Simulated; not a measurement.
## Charge state 0 of Mg_i (4-fold void) in MgH2 (P4_2/mnm)

One charge state (0) of a self-interstitial in MgH2 (P4_2/mnm), run in a cell of 72 host atoms with 1 Mg put in.

Program: an electronic-structure code. Level of theory: plane-wave PAW DFT, PBEsol; relaxation and single points of a defect supercell. Results are calculated unless marked as measured.

Report form: the programs' logs are mostly left out.

## 1. The starting structure

The cell holds 73 atoms: 25 Mg and 48 H. Its edges and angles: a = 8.954 Å, b = 8.954 Å, c = 9.023 Å, α = 90.0°, β = 90.0°, γ = 90.0°. It derives from MgH2 (space group P4_2/mnm). Nearest the centre at fractional (0.250, 0.000, 0.750): Mg73 at 0.00 Å, H33 at 1.79 Å, H36 at 1.79 Å, H16 at 1.79 Å, H17 at 1.79 Å, Mg14 at 2.36 Å, Mg31 at 2.36 Å, Mg50 at 2.36 Å.

Screening for the image-charge correction: ε∞ = (4.16, 4.16, 4.21), ε0 = (11.89, 11.89, 8.50), from a response run on this crystal (DFPT, PBEsol) at that run's own cell.

The cell's shortest repeat is 9.0 Å.

## 2. Relaxing the atoms, PBEsol

Each atom starts 0.05 Å or so off its site in a random direction: a symmetric start keeps its symmetry, and would miss off-centre moves and Jahn–Teller distortions. Forces are taken at one point at (¼, ¼, ¼).

Contents of q0.relax/input.yaml:

```yaml
crystal:
  lattice:
    - [8.95437031, 0.0, 0.0]
    - [0.0, 8.95437031, 0.0]
    - [0.0, 0.0, 9.0232221]
  atoms:
    - { symbol: Mg, position: [0.25, 0.25, 0.16666667] }
    - { symbol: Mg, position: [0.0, 0.0, 0.0] }
    - { symbol: H, position: [0.34777188, 0.34777188, 0.0] }
    - { symbol: H, position: [0.40222812, 0.09777188, 0.16666667] }
    - { symbol: H, position: [0.15222812, 0.15222812, 0.0] }
    - { symbol: H, position: [0.09777188, 0.40222812, 0.16666667] }
    - { symbol: Mg, position: [0.25, 0.25, 0.5] }
    - { symbol: Mg, position: [0.0, 0.0, 0.33333333] }
    - { symbol: H, position: [0.34777188, 0.34777188, 0.33333333] }
    - { symbol: H, position: [0.40222812, 0.09777188, 0.5] }
    - { symbol: H, position: [0.15222812, 0.15222812, 0.33333333] }
    - { symbol: H, position: [0.09777188, 0.40222812, 0.5] }
    - { symbol: Mg, position: [0.25, 0.25, 0.83333333] }
    - { symbol: Mg, position: [0.0, 0.0, 0.66666667] }
    - { symbol: H, position: [0.34777188, 0.34777188, 0.66666667] }
    - { symbol: H, position: [0.40222812, 0.09777188, 0.83333333] }
    - { symbol: H, position: [0.15222812, 0.15222812, 0.66666667] }
    - { symbol: H, position: [0.09777188, 0.40222812, 0.83333333] }
    - { symbol: Mg, position: [0.25, 0.75, 0.16666667] }
    - { symbol: Mg, position: [0.0, 0.5, 0.0] }
    - { symbol: H, position: [0.34777188, 0.84777188, 0.0] }
    - { symbol: H, position: [0.40222812, 0.59777188, 0.16666667] }
    - { symbol: H, position: [0.15222812, 0.65222812, 0.0] }
    - { symbol: H, position: [0.09777188, 0.90222812, 0.16666667] }
    - { symbol: Mg, position: [0.25, 0.75, 0.5] }
    - { symbol: Mg, position: [0.0, 0.5, 0.33333333] }
    - { symbol: H, position: [0.34777188, 0.84777188, 0.33333333] }
    - { symbol: H, position: [0.40222812, 0.59777188, 0.5] }
    - { symbol: H, position: [0.15222812, 0.65222812, 0.33333333] }
    - { symbol: H, position: [0.09777188, 0.90222812, 0.5] }
    - { symbol: Mg, position: [0.25, 0.75, 0.83333333] }
    - { symbol: Mg, position: [0.0, 0.5, 0.66666667] }
    - { symbol: H, position: [0.34777188, 0.84777188, 0.66666667] }
    - { symbol: H, position: [0.40222812, 0.59777188, 0.83333333] }
    - { symbol: H, position: [0.15222812, 0.65222812, 0.66666667] }
    - { symbol: H, position: [0.09777188, 0.90222812, 0.83333333] }
    - { symbol: Mg, position: [0.75, 0.25, 0.16666667] }
    - { symbol: Mg, position: [0.5, 0.0, 0.0] }
    - { symbol: H, position: [0.84777188, 0.34777188, 0.0] }
    - { symbol: H, position: [0.90222812, 0.09777188, 0.16666667] }
    - { symbol: H, position: [0.65222812, 0.15222812, 0.0] }
    - { symbol: H, position: [0.59777188, 0.40222812, 0.16666667] }
    - { symbol: Mg, position: [0.75, 0.25, 0.5] }
    - { symbol: Mg, position: [0.5, 0.0, 0.33333333] }
    - { symbol: H, position: [0.84777188, 0.34777188, 0.33333333] }
    - { symbol: H, position: [0.90222812, 0.09777188, 0.5] }
    - { symbol: H, position: [0.65222812, 0.15222812, 0.33333333] }
    - { symbol: H, position: [0.59777188, 0.40222812, 0.5] }
    - { symbol: Mg, position: [0.75, 0.25, 0.83333333] }
    - { symbol: Mg, position: [0.5, 0.0, 0.66666667] }
    - { symbol: H, position: [0.84777188, 0.34777188, 0.66666667] }
    - { symbol: H, position: [0.90222812, 0.09777188, 0.83333333] }
    - { symbol: H, position: [0.65222812, 0.15222812, 0.66666667] }
    - { symbol: H, position: [0.59777188, 0.40222812, 0.83333333] }
    - { symbol: Mg, position: [0.75, 0.75, 0.16666667] }
    - { symbol: Mg, position: [0.5, 0.5, 0.0] }
    - { symbol: H, position: [0.84777188, 0.84777188, 0.0] }
    - { symbol: H, position: [0.90222812, 0.59777188, 0.16666667] }
    - { symbol: H, position: [0.65222812, 0.65222812, 0.0] }
    - { symbol: H, position: [0.59777188, 0.90222812, 0.16666667] }
    - { symbol: Mg, position: [0.75, 0.75, 0.5] }
    - { symbol: Mg, position: [0.5, 0.5, 0.33333333] }
    - { symbol: H, position: [0.84777188, 0.84777188, 0.33333333] }
    - { symbol: H, position: [0.90222812, 0.59777188, 0.5] }
    - { symbol: H, position: [0.65222812, 0.65222812, 0.33333333] }
    - { symbol: H, position: [0.59777188, 0.90222812, 0.5] }
    - { symbol: Mg, position: [0.75, 0.75, 0.83333333] }
    - { symbol: Mg, position: [0.5, 0.5, 0.66666667] }
    - { symbol: H, position: [0.84777188, 0.84777188, 0.66666667] }
    - { symbol: H, position: [0.90222812, 0.59777188, 0.83333333] }
    - { symbol: H, position: [0.65222812, 0.65222812, 0.66666667] }
    - { symbol: H, position: [0.59777188, 0.90222812, 0.83333333] }
    - { symbol: Mg, position: [0.25, 0.0, 0.75] }
  host:
    repeats: [2, 2, 3]
    atoms:
      - { symbol: Mg, position: [0.5, 0.5, 0.5] }
      - { symbol: Mg, position: [0.0, 0.0, 0.0] }
      - { symbol: H, position: [0.69554375, 0.69554375, 0.0] }
      - { symbol: H, position: [0.80445625, 0.19554375, 0.5] }
      - { symbol: H, position: [0.30445625, 0.30445625, 0.0] }
      - { symbol: H, position: [0.19554375, 0.80445625, 0.5] }
basis:
  ecutwfc: 420
  xc_grid: 2
hamiltonian:
  xc: pbesol
kpoints:
  mp_grid: { grid: [1, 1, 1], shift: [0.25, 0.25, 0.25] }
scf:
  occupations: { method: fixed }
  max_iter: 60
output:
  forces: true
  charged_corrections:
    epsilon: [4.16, 4.16, 4.21]
    static_epsilon: [11.89, 11.89, 8.5]
    defect_position: [0.25, 0.0, 0.75]
relax:
  f_tol: 0.02
  max_steps: 80
  random_displacement: { amplitude: 0.05, seed: 7796 }
checkpoint:
  write: "../q0.relax.run"
  compress: false
  write_wavefunctions: true
  write_every: 100000
```

On the command line:

```console
dft run input.yaml --threads 4 --pin off --max-ram 7536MiB --backend cpu --events-out ev --progress --plain --runs-dir out
```

Wall time 23 s (4 threads of Intel Xeon 6975P-C (Granite Rapids), shared host); peak memory 1.2 GiB.

Relaxation path:

```csv
step,energy less that of the first step (eV),largest force component (eV/Å)
1,0.0000,4.1833
2,-2.4958,1.8119
3,-3.3314,0.3650
4,-3.5458,0.1571
5,-3.6178,0.1470
6,-3.6582,0.1094
7,-3.6680,0.0626
8,-3.6831,0.0495
9,-3.6870,0.0265
10,-3.6868,0.0361
11,-3.6888,0.0086
```

Relaxation step 10 was tried and not accepted.

The atoms that moved most (Å, from the sites as typed, ahead of the random displacement, the mean shift of all atoms taken out):

```csv
atom,dx,dy,dz,length
Mg73,-0.002,0.002,-0.740,0.740
Mg14,-0.508,0.164,0.010,0.534
Mg50,0.504,-0.164,0.010,0.530
H53,0.265,-0.065,0.043,0.276
H10,-0.075,-0.103,0.240,0.271
H69,-0.258,0.057,-0.023,0.265
H36,0.076,0.105,-0.216,0.252
Mg31,-0.052,-0.233,0.046,0.243
```

The largest force component ends at 0.0086 eV/Å, within the tolerance of 0.02 eV/Å. The energy fell by 3.69 eV, counted from the randomly displaced start.

Neighbours of Mg73 at the end:

```csv
atom,distance (Å)
H33,1.848
H17,1.848
H36,1.969
H10,1.971
H16,2.000
H30,2.000
Mg50,2.749
Mg14,2.750
```

## 3. Levels and charges at this geometry

The relaxed structure is kept and the sampling changed to a 2×2×2 shifted mesh. This run also reports how far each state near the gap is spread.

The sampling is now a 2×2×2 shifted mesh.

Contents of q0.point/input.yaml:

```yaml
crystal:
  checkpoint: "../q0.relax.run"
  host: checkpoint
basis:
  ecutwfc: 420
  xc_grid: 2
hamiltonian:
  xc: pbesol
kpoints:
  mp_grid: { grid: [2, 2, 2], shift: [0.5, 0.5, 0.5] }
scf:
  occupations: { method: fermi_dirac, width: 0.01 }
  max_iter: 60
output:
  forces: true
  eigenvalues: true
  charged_corrections:
    epsilon: [4.16, 4.16, 4.21]
    static_epsilon: [11.89, 11.89, 8.5]
    defect_position: [0.25, 0.0, 0.75]
  eigenstates: { localisation: true }
  populations: true
  band_densities: [{ bands: [v1, v1] }, { bands: [c1, c1] }]
  write_density: true
  write_potential: true
  volumetric_format: npy
checkpoint:
  read: "../q0.relax.run"
  write: "../q0.point.run"
  compress: false
  write_wavefunctions: false
  write_every: 100000
```

It took 21 s on 4 threads; peak memory 2.9 GiB.

Under PBEsol at a 2×2×2 shifted mesh the largest force component on this structure is 0.10 eV/Å, so it isn't at rest in these settings.

States next to the filling edge at the first k-point, on the run's own zero (eigenstates.tsv). The participation number counts the atoms that a state is spread over, of 73; bands count from 0.

```csv
spin,band,energy (eV),occupation,participation,largest share on,share
both,143,1.792,2.00,30.1,H28,0.07
both,144,1.900,2.00,36.5,H6,0.06
both,145,1.926,2.00,34.2,H40,0.06
both,146,1.984,2.00,27.4,H24,0.08
both,147,2.177,2.00,41.9,H42,0.04
both,148,5.746,2.00,67.0,H30,0.02
both,149,6.404,0.00,47.3,H10,0.05
both,150,6.462,0.00,54.2,H30,0.03
both,151,6.524,0.00,65.3,H33,0.02
both,152,6.667,0.00,59.0,H64,0.03
both,153,6.833,0.00,59.1,H30,0.03
```

Under PBEsol at the first k-point of a 2×2×2 shifted mesh, the highest filled state is spread over 67 of 73 atoms, and the lowest empty one, 0.66 eV above it, is spread over 47 of 73 atoms.

Löwdin populations of the atoms near the centre, and their excess over far atoms of the same element, which can also hold differences between inequivalent host sites (the log counts sites from 0):

```csv
atom,distance from the centre (Å),electrons,excess
Mg73,0.75,8.662,0.063
H36,1.59,1.654,-0.014
H16,1.62,1.652,-0.016
H17,1.98,1.637,-0.031
H33,2.01,1.638,-0.030
H10,2.52,1.654,-0.014
H30,2.55,1.652,-0.016
Mg31,2.59,8.632,0.033
```

Smooth density of the highest filled band in the ac plane at fractional y = 0.000, through the centre, with atoms of Mg within 0.45 Å of it.

Values in units of 1e-3 Å⁻³, 13 rows by 16 columns, each cell a mean:
```
3.2 4.6 4.6 2.7 2.1 3.3 4.3 3.1 2.9 3.4 2.3 0.9 0.7 1.5 3.0 2.9
4.2 4.7 3.8 2.7 2.2 2.5 3.6 4.0 3.8 3.2 1.9 1.1 1.0 1.4 2.4 3.5
3.6 3.3 2.6 2.2 2.2 2.7 3.7 4.3 3.6 2.7 2.2 1.9 2.0 2.5 2.9 3.2
5.3 6.7 4.2 1.7 1.7 4.0 7.3 7.2 3.3 2.1 2.9 2.9 2.9 3.6 2.7 2.6
6.1 8.9 5.9 2.3 2.4 3.6 7.4 7.0 3.5 3.1 3.2 3.3 2.9 3.2 2.5 3.4
5.0 5.3 3.9 2.2 1.8 2.5 3.7 4.3 3.4 2.9 3.2 2.6 2.3 2.5 2.5 3.1
3.8 3.4 2.6 2.2 2.4 2.9 3.7 3.9 3.5 2.7 1.8 1.4 1.3 1.7 2.5 3.4
3.1 4.2 3.6 2.3 2.4 3.8 5.3 4.0 3.2 3.3 1.9 0.8 0.8 1.7 3.3 3.4
4.3 3.6 4.1 2.3 2.0 3.4 4.1 3.5 3.8 2.9 2.4 1.0 0.8 1.8 3.1 2.8
2.3 3.8 3.4 1.9 1.5 2.3 3.2 2.3 2.0 2.8 2.3 1.5 1.3 1.7 2.5 2.2
2.5 2.8 2.1 1.4 1.2 1.7 2.5 2.6 2.2 1.9 1.8 1.7 1.6 1.6 1.8 2.0
2.3 2.9 2.3 1.4 1.4 2.4 3.5 3.0 2.3 2.3 1.8 1.5 1.5 1.9 2.5 2.4
3.5 3.2 3.6 2.0 1.8 3.3 4.1 3.1 3.1 2.7 2.3 1.1 1.0 2.0 3.1 2.6
```
Columns run along a (9.0 Å), rows up along c (9.0 Å). Atoms in or near the plane, at fractional coordinates: Mg at (0.01, 0.00), Mg at (0.01, 0.33), Mg at (0.94, 0.67), Mg at (0.49, 0.00), Mg at (0.49, 0.33), Mg at (0.56, 0.67), Mg at (0.25, 0.67).

Smooth density of the lowest empty band in the ac plane at fractional y = 0.000, through the centre, with atoms of Mg within 0.45 Å of it.

Ten steps, logarithmic in the rise over the least value, from '0' (0.05 × 1e-2 Å⁻³) to '9' (2.00 × 1e-2 Å⁻³), each cell a mean:
```
6566643456656555431024555
6777655456665555443224566
7777665556676654444444456
7776666656777643445544456
7776666667788753445554456
8887655668898754445555557
8998645578998754444455556
8999747578998774443445578
8999756568998775554444467
9998755567898655555444457
8887666666787755555554457
7776666666777653455554346
6766556667777654344544446
6666555567777665433445556
5566544567765555421234555
7666533456667655420024556
5566531245555545432224545
5676530145653344443334444
5676530145665333445544334
5666420245665312455554323
5665410246665423445554323
4565410356765444444444443
3455421356654444433334544
7656532356657645421024546
```
Columns run along a (9.0 Å), rows up along c (9.0 Å). Atoms in or near the plane, at fractional coordinates: Mg at (0.01, 0.00), Mg at (0.01, 0.33), Mg at (0.94, 0.67), Mg at (0.49, 0.00), Mg at (0.49, 0.33), Mg at (0.56, 0.67), Mg at (0.25, 0.67).

Electrostatic potential energy in the ac plane at fractional y = 0.000, through the centre, with atoms of Mg within 0.45 Å of it. With pseudopotentials it is smooth inside the atoms' cores, unlike the true potential.

Ten even steps from '_' (-68 eV) to '@' (8 eV), each cell a mean:
```
__--##@@@@@@@@@@@@@@##--__::**@@@@@@@@@@@@@@@@##::
**##%%@@@@@@@@@@@@@@%%##****%%@@@@@@@@@@@@@@@@%%##
%%@@@@@@@@@@@@@@@@@@@@@@%%%%@@@@@@@@@@@@@@@@@@@@@@
@@@@@@@@@@@@@@@@@@@@@@@@@@@@@@@@@@@@@@@@@@@@@@@@@@
@@@@@@@@@@@@@@@@@@@@@@@@@@@@@@@@@@@@@@@@@@@@@@@@@@
%%@@@@@@@@%%##%%%%@@@@@@%%%%##%%@@@@@@@@@@@@%%%%%%
##%%@@@@%%==::==##@@@@%%##==--**%%@@@@@@@@%%**--==
++%%@@%%##..__..**%%@@%%++____--##@@@@@@@@%%--____
**%%@@%%##::__::##%%@@%%**::..==%%@@@@@@@@%%==....
%%@@@@@@%%##**##%%@@@@@@%%****##%%@@@@@@@@%%##****
@@@@@@@@@@%%%%@@@@@@@@@@@@%%%%@@@@@@@@@@@@@@@@%%%%
@@@@@@@@@@@@@@@@@@@@@@@@@@@@@@@@@@@@@@@@@@@@@@@@@@
@@@@@@@@@@@@@@@@@@@@@@@@@@@@@@@@@@@@@@@@@@@@@@@@@@
##%%@@@@@@@@@@@@@@@@@@%%##%%@@@@@@@@@@@@@@@@@@%%%%
::==%%@@@@@@@@@@@@@@%%++::==##@@@@@@@@@@@@@@@@##==
__..**@@@@@@@@@@@@@@##..__..**%%@@@@@@@@@@@@%%**..
__--##@@@@@@@@@@@@@@##--__::##@@@@@@@@@@@@@@@@##::
**##%%@@@@@@@@@@@@@@%%##++**%%@@@@@@@@@@@@@@@@%%##
%%@@@@@@@@@@@@@@@@@@@@@@%%%%@@@@@@@@@@@@@@@@@@@@@@
@@@@@@@@@@@@@@@@@@@@@@@@@@@@@@@@@@@@@@@@@@@@@@@@@@
@@@@@@@@@@@@@@@@@@@@@@@@@@@@@@@@@@@@@@@@@@@@@@@@@@
##%%@@@@@@@@@@@@@@@@@@%%##%%@@@@@@@@@@@@@@@@@@@@%%
::++%%@@@@@@@@@@@@@@%%++--==##@@@@@@@@@@@@@@@@##==
__..**@@@@@@@@@@@@@@##..____**%%@@@@@@@@@@@@%%**..
```
Columns run along a (9.0 Å; values clipped at the 3rd and 97th percentile), rows up along c (9.0 Å). Atoms in or near the plane, at fractional coordinates: Mg at (0.01, 0.00), Mg at (0.01, 0.33), Mg at (0.94, 0.67), Mg at (0.49, 0.00), Mg at (0.49, 0.33), Mg at (0.56, 0.67), Mg at (0.25, 0.67).

## 4. A twin run

The first relaxation is repeated from another random start, with a change in its input.

Contents of q0.try0/input.yaml:

```yaml
crystal:
  lattice:
    - [8.95437031, 0.0, 0.0]
    - [0.0, 8.95437031, 0.0]
    - [0.0, 0.0, 9.0232221]
  atoms:
    - { symbol: Mg, position: [0.25, 0.25, 0.16666667] }
    - { symbol: Mg, position: [0.0, 0.0, 0.0] }
[... 2 atom lines left out ...]
    - { symbol: H, position: [0.15222812, 0.15222812, 0.0] }
[... 4 atom lines left out ...]
    - { symbol: H, position: [0.40222812, 0.09777188, 0.5] }
[... 2 atom lines left out ...]
    - { symbol: Mg, position: [0.25, 0.25, 0.83333333] }
    - { symbol: Mg, position: [0.0, 0.0, 0.66666667] }
[... 1 atom line left out ...]
    - { symbol: H, position: [0.40222812, 0.09777188, 0.83333333] }
    - { symbol: H, position: [0.15222812, 0.15222812, 0.66666667] }
[... 3 atom lines left out ...]
    - { symbol: H, position: [0.34777188, 0.84777188, 0.0] }
[... 9 atom lines left out ...]
    - { symbol: Mg, position: [0.25, 0.75, 0.83333333] }
[... 1 atom line left out ...]
    - { symbol: H, position: [0.34777188, 0.84777188, 0.66666667] }
[... 2 atom lines left out ...]
    - { symbol: H, position: [0.09777188, 0.90222812, 0.83333333] }
[... 13 atom lines left out ...]
    - { symbol: Mg, position: [0.5, 0.0, 0.66666667] }
[... 22 atom lines left out ...]
    - { symbol: Mg, position: [0.25, 0.0, 0.75] }
  host:
    repeats: [2, 2, 3]
    atoms:
      - { symbol: Mg, position: [0.5, 0.5, 0.5] }
      - { symbol: Mg, position: [0.0, 0.0, 0.0] }
      - { symbol: H, position: [0.69554375, 0.69554375, 0.0] }
      - { symbol: H, position: [0.80445625, 0.19554375, 0.5] }
      - { symbol: H, position: [0.30445625, 0.30445625, 0.0] }
      - { symbol: H, position: [0.19554375, 0.80445625, 0.5] }
basis:
  ecutwfc: 420
  xc_grid: 2
hamiltonian:
  xc: pbesol
kpoints:
  mp_grid: { grid: [1, 1, 1], shift: [0.25, 0.25, 0.25] }
scf:
  occupations: { method: fermi_dirac, width: 0.01 }
  max_iter: 60
output:
  forces: true
  charged_corrections:
    epsilon: [4.16, 4.16, 4.21]
    static_epsilon: [11.89, 11.89, 8.5]
    defect_position: [0.25, 0.0, 0.75]
relax:
  f_tol: 0.02
  max_steps: 40
  random_displacement: { amplitude: 0.05, seed: 7895 }
magnetization:
  spin_polarized: true
  initial_magnetization: 2
```

It took 96 s on 4 threads; peak memory 1.8 GiB; 6 min of CPU time.

The change under test: free moment. Keys that steer the run, such as step limits, occupations and the start, can differ too, as the input shows.

Relaxation path:

```csv
step,energy less that of the first step (eV),largest force component (eV/Å)
1,0.0000,3.7854
2,-2.4092,1.6123
3,-3.1695,0.3307
4,-3.3537,0.0778
5,-3.3666,0.1384
6,-3.4006,0.1848
7,-3.4583,0.1700
8,-3.4937,0.0991
9,-3.4872,0.1093
10,-3.5101,0.1212
11,-3.5192,0.0211
12,-3.5193,0.0213
13,-3.5205,0.0060
```

Relaxation step 9 was tried and not accepted.

The atoms that moved most (Å, from the sites as typed, ahead of the random displacement, the mean shift of all atoms taken out):

```csv
atom,dx,dy,dz,length
Mg73,-0.003,0.002,-0.741,0.741
Mg14,-0.513,0.165,0.012,0.539
Mg50,0.506,-0.165,0.007,0.532
H53,0.274,-0.072,0.043,0.287
H69,-0.268,0.063,-0.026,0.276
H10,-0.073,-0.101,0.240,0.270
H36,0.074,0.103,-0.217,0.251
H30,0.057,0.082,0.220,0.241
```

With the change (free moment) the relaxation ends 0.000 eV below the first, level with it.

From the caveats of place-levels on the PBEsol run of this state at a 2×2×2 shifted mesh, each cut to its opening words:

- charge 0: its alignment with the host at atomic sites is doubtful: the mean over the far sites moves by -0.0910 eV from their farther parts to their nearer, more than [...]
- charge 0: its displacements don't fall off away from the defect: farther atoms stand 0.082 Å off the host's places

The relaxation ends 48 meV an atom lower than the displaced start, with a largest force component of 0.0060 eV/Å. The starting moments have collapsed: the run ends non-magnetic.

## 5. Results

```json
{
  "charge": "0",
  "total moment": "none, the run has no spin polarisation",
  "energy gained in the first finished relaxation of this state as set up": "3.69 eV, from the start as set up",
  "largest displacement from the places given at the start": "0.74 Å",
  "neighbours of Mg73": "H 1.85, H 1.85, H 1.97, H 1.97, H 2.00, H 2.00 Å",
  "highest filled state at the first k-point": "spread over 67 of 73 atoms",
  "lowest empty state at the first k-point": "0.66 eV above it, spread over 47 of 73 atoms"
}
```

**Reading.** At charge 0 the cell relaxes by 3.69 eV from its start (a figure that depends in part on that start) in its first finished relaxation; after the last one (PBEsol) atoms stand up to 0.74 Å from the places given at the start; at the first k-point the highest filled state is spread over 67 of 73 atoms and the lowest empty one lies 0.66 eV above it. place-levels (PBEsol) holds charge 0 at 0 μB (lowest) and 2 μB (0.46 eV over the lowest), and puts (+1/0) at 3.38 eV and (0/−1) at 3.63 eV (with band filling) above the valence top, with a gap of 3.47 eV. The energy fell by 3.689 eV from the randomly displaced start; against the sites as typed, Mg73 ends farthest off, by 0.74 Å, once the mean shift is taken out. Mg73 ends 0.75 Å from where it was put, so the defect's name tells the start alone. With the change (free moment) the relaxation ends 0.000 eV below the first, level with it. What this leaves open: the images are only 9.0 Å apart; PBEsol makes the gap too small and tends to spread out bound carriers; force components of up to 0.10 eV/Å remain in a run at the final settings.

[Logs are printed without paths, hosts, clocks, repeated set-up lines and the standing remarks that a program may print on its own settings, such as how far it seeks lower states.]

[Hosts, paths, dates, database ids (printed as entryN), source tags and the programs' standing remarks are cut or masked in the printed files.]

[A defect's name tells the site on which it was built; relaxed atoms can leave that site.]

[For some hosts the program warned that the k-mesh of the response run may be too coarse for force constants and the static dielectric constant; such warnings are not shown here.]
